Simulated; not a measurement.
# MgTe: second-harmonic generation and kin

How strongly does MgTe double the frequency of light?

Program: an electronic-structure code. Level of theory: DFT, PBE, plane-wave PAW, default files, scalar-relativistic, independent-particle optical response without local fields. Results are calculated unless marked as measured.

This is a report of a sequence of runs, with most program output left out.

## (1) The starting structure

Symmetry: F-43m, No. 216, cubic system. The conventional cell has a = 6.464 Å, b = 6.464 Å, c = 6.464 Å, α = 90.00°, β = 90.00°, γ = 90.00°. Nearest to Te lie 4 Mg at 2.80 Å. Mg has 4 Te at 2.80 Å nearest. Farther neighbours and most contacts between anions are not listed.

## (2) Ground state and bands

First the ground state: is it a metal or has it a gap?

This step: DFT, PBE, plane-wave PAW, default files, scalar-relativistic, ground state.

The input, input.yaml:

```yaml
crystal:
  lattice:
    - [0.0, 3.2319988239, 3.2319988239]
    - [3.2319988239, 0.0, 3.2319988239]
    - [3.2319988239, 3.2319988239, 0.0]
  atoms:
    - { symbol: Te, position: [0.25, 0.25, 0.25] }
    - { symbol: Mg, position: [0.0, 0.0, 0.0] }
kpoints:
  mp_grid: { grid: [6, 6, 6] }
  band_path:
    path:
      - [[0.0, 0.0, 0.0], [0.5, 0.0, 0.5], [0.5, 0.25, 0.75], [0.375, 0.375, 0.75], [0.0, 0.0, 0.0], [0.5, 0.5, 0.5], [0.625, 0.25, 0.625], [0.5, 0.25, 0.75], [0.5, 0.5, 0.5], [0.375, 0.375, 0.75]]
      - [[0.625, 0.25, 0.625], [0.5, 0.0, 0.5]]
    npoints: 6
scf:
  occupations: { method: fermi_dirac, width: 0.05 }
  n_extra_bands: 6
hamiltonian:
  xc: pbe
  pseudopotentials: { kind: paw }
output:
  forces: true
  stress: true
  populations: true
  write_bands: true
  write_density: true
  write_potential: true
  elf: true
  volumetric_format: npy
```

Launch:

```sh
> dft run input.yaml --threads 4 --pin off --max-ram 8192MiB --backend cpu --events-out ev --progress --plain --runs-dir out
```

Run time: 1.5 s. Hardware: 4 threads of Intel Xeon Platinum 8259CL at 2.50GHz (Skylake/Cascade Lake), shared host; peak memory 0.57 GiB.

Read-outs, printed or worked out from the files:

| Quantity | Value |
| --- | --- |
| free energy | -8905.5188 eV |
| Fermi energy | 5.551 eV |
| gap by band count | 2.420 eV |
| electrons | 26 |
| symmetry operations | 24 |
| pressure | 0.7437 GPa |
| gap on the k-mesh | 2.420 eV |
| volume | 67.52 Å³ |
| gap on the path | 2.420 eV |
| least direct gap on the path | 2.420 eV |

There is a gap, 2.42 eV on the path. The cell is left with a pressure of 0.7 GPa, as it stands unrelaxed at this level.

## (3) Spectrum

With the density converged, the vertical transitions are summed over the zone.

This step: DFT, PBE, plane-wave PAW, default files, scalar-relativistic, independent-particle optical response without local fields.

input.yaml, the sections that differ from step 2:

```yaml
kpoints:
  mp_grid: { grid: [6, 6, 6] }
scf:
  occupations: { method: fixed }
output:
  optics:
    e_range: [0, 20]
    de: 0.05
    sigma: 0.1
    nscf_kmesh: { grid: [8, 8, 8] }
    bands: { spectra_wanted_up_to: 20 }
# crystal, hamiltonian: as in step 2
```

Run time: 8.8 s. Hardware: 4 threads; peak memory 0.93 GiB.

Read-outs, printed or worked out from the files:

* electronic dielectric constant ε∞, mean over x, y and z (by symmetry where fewer were run): 6.053
* absorption onset, first axis (α over 10⁴ cm⁻¹, or the direct gap if that lies higher): 2.451 eV
* main peak of Im epsilon, first axis: 4.625 eV
* centre of weight of the strongest loss peak in the window: 13.83 eV
* photocurrent from vertical transitions in a film 500 nm thick on a perfect mirror (two passes), AM1.5G, no front reflection, all carriers collected: 6.629 mA/cm²
* least direct gap on the mesh: 2.420 eV
* bands summed: 44
* spectra valid up to: 28.46 eV
* program's estimate of the k-sum error in Im epsilon: 0.13 %
* electrons in the f-sum: 14.51

Table of Im ε, any direction by photon energy; read off at these points:

photon energy (eV), Im ε, any direction and a bar:
```
     2.00        0.0 
     2.50        0.4 #
     3.00        1.1 #
     3.50        2.0 ###
     4.00        7.5 ##########
     4.50       17.5 ########################
     4.60       21.7 ##############################
     5.00       11.0 ###############
     5.50        6.4 #########
     6.00       10.0 ##############
     6.50        6.6 #########
     7.00        4.0 ######
     7.50        3.1 ####
     8.00        2.5 ###
     8.50        2.0 ###
     9.00        1.3 ##
     9.50        1.0 #
    10.00        0.9 #
    10.50        0.6 #
    11.00        0.5 #
    11.50        0.4 #
    12.00        0.4 #
    12.50        0.4 #
    13.00        0.4 #
    13.50        0.4 #
    14.00        0.3 
    14.50        0.5 #
    15.00        0.3 
    15.50        0.3 
    16.00        0.2 
    16.50        0.2 
    17.00        0.2 
    17.50        0.2 
    18.00        0.2 
    18.50        0.1 
    19.00        0.1 
    19.50        0.1 
    20.00        0.1
```

## (4) Second-order susceptibility

Perturbation theory gives the static χ(2) as a third derivative of the energy, with local fields and without empty bands; it vanishes with a centre of inversion.

This step: DFT, PBE, plane-wave PAW, default files, scalar-relativistic, static second-order response by perturbation theory.

input.yaml, the sections that differ from step 3:

```yaml
dielectric:
  raman: true
# crystal, kpoints, scf, hamiltonian: as in step 3
# output: removed
```

The job ended after 61 s (4 threads; peak memory 1.1 GiB; 3.9 min of CPU time).

This step gave:

- largest chi(2) component at low energy: 33.33 pm/V

Static second-order susceptibility; symmetry ties some of these components together. Chi2, by row:

```csv
component,χ(2) (pm/V),d (pm/V)
xyz,33.33,16.66
```

## (5) What came out

| Property | Result |
| --- | --- |
| gap on the path | 2.42 eV |
| least direct gap on the path | 2.42 eV |
| electronic dielectric constant ε∞, mean over x, y and z (by symmetry where fewer were run) (independent particles) | 6.05 |
| absorption onset, first axis (α over 10⁴ cm⁻¹, or the direct gap if that lies higher) | 2.45 eV |
| main peak of Im epsilon, first axis | 4.62 eV |
| centre of weight of the strongest loss peak in the window, first axis | 13.8 eV |
| photocurrent from vertical transitions in a film 500 nm thick on a perfect mirror (two passes), AM1.5G, no front reflection, all carriers collected | 6.63 mA/cm² |
| largest chi(2) component at low energy (second-order susceptibility) | 33.3 pm/V |

**Reading.** The largest component at low energy is 33.3 pm/V. In the base spectrum excitons and phonon-assisted transitions are missing, and so are local fields; PBE gaps are as a rule too small, which pulls the onset down and ε∞ up. In the base run ε includes the program's bounded estimate of what the bands above those summed add. Spin-orbit coupling is left out although heavy atoms are present.

[Logs are printed without paths, hosts, clocks, repeated set-up lines and the standing remarks that a program may print on its own settings, such as how far it seeks lower states.]

[Hosts, paths, dates, database ids (printed as entryN), source tags and the programs' standing remarks are cut or masked in the printed files.]
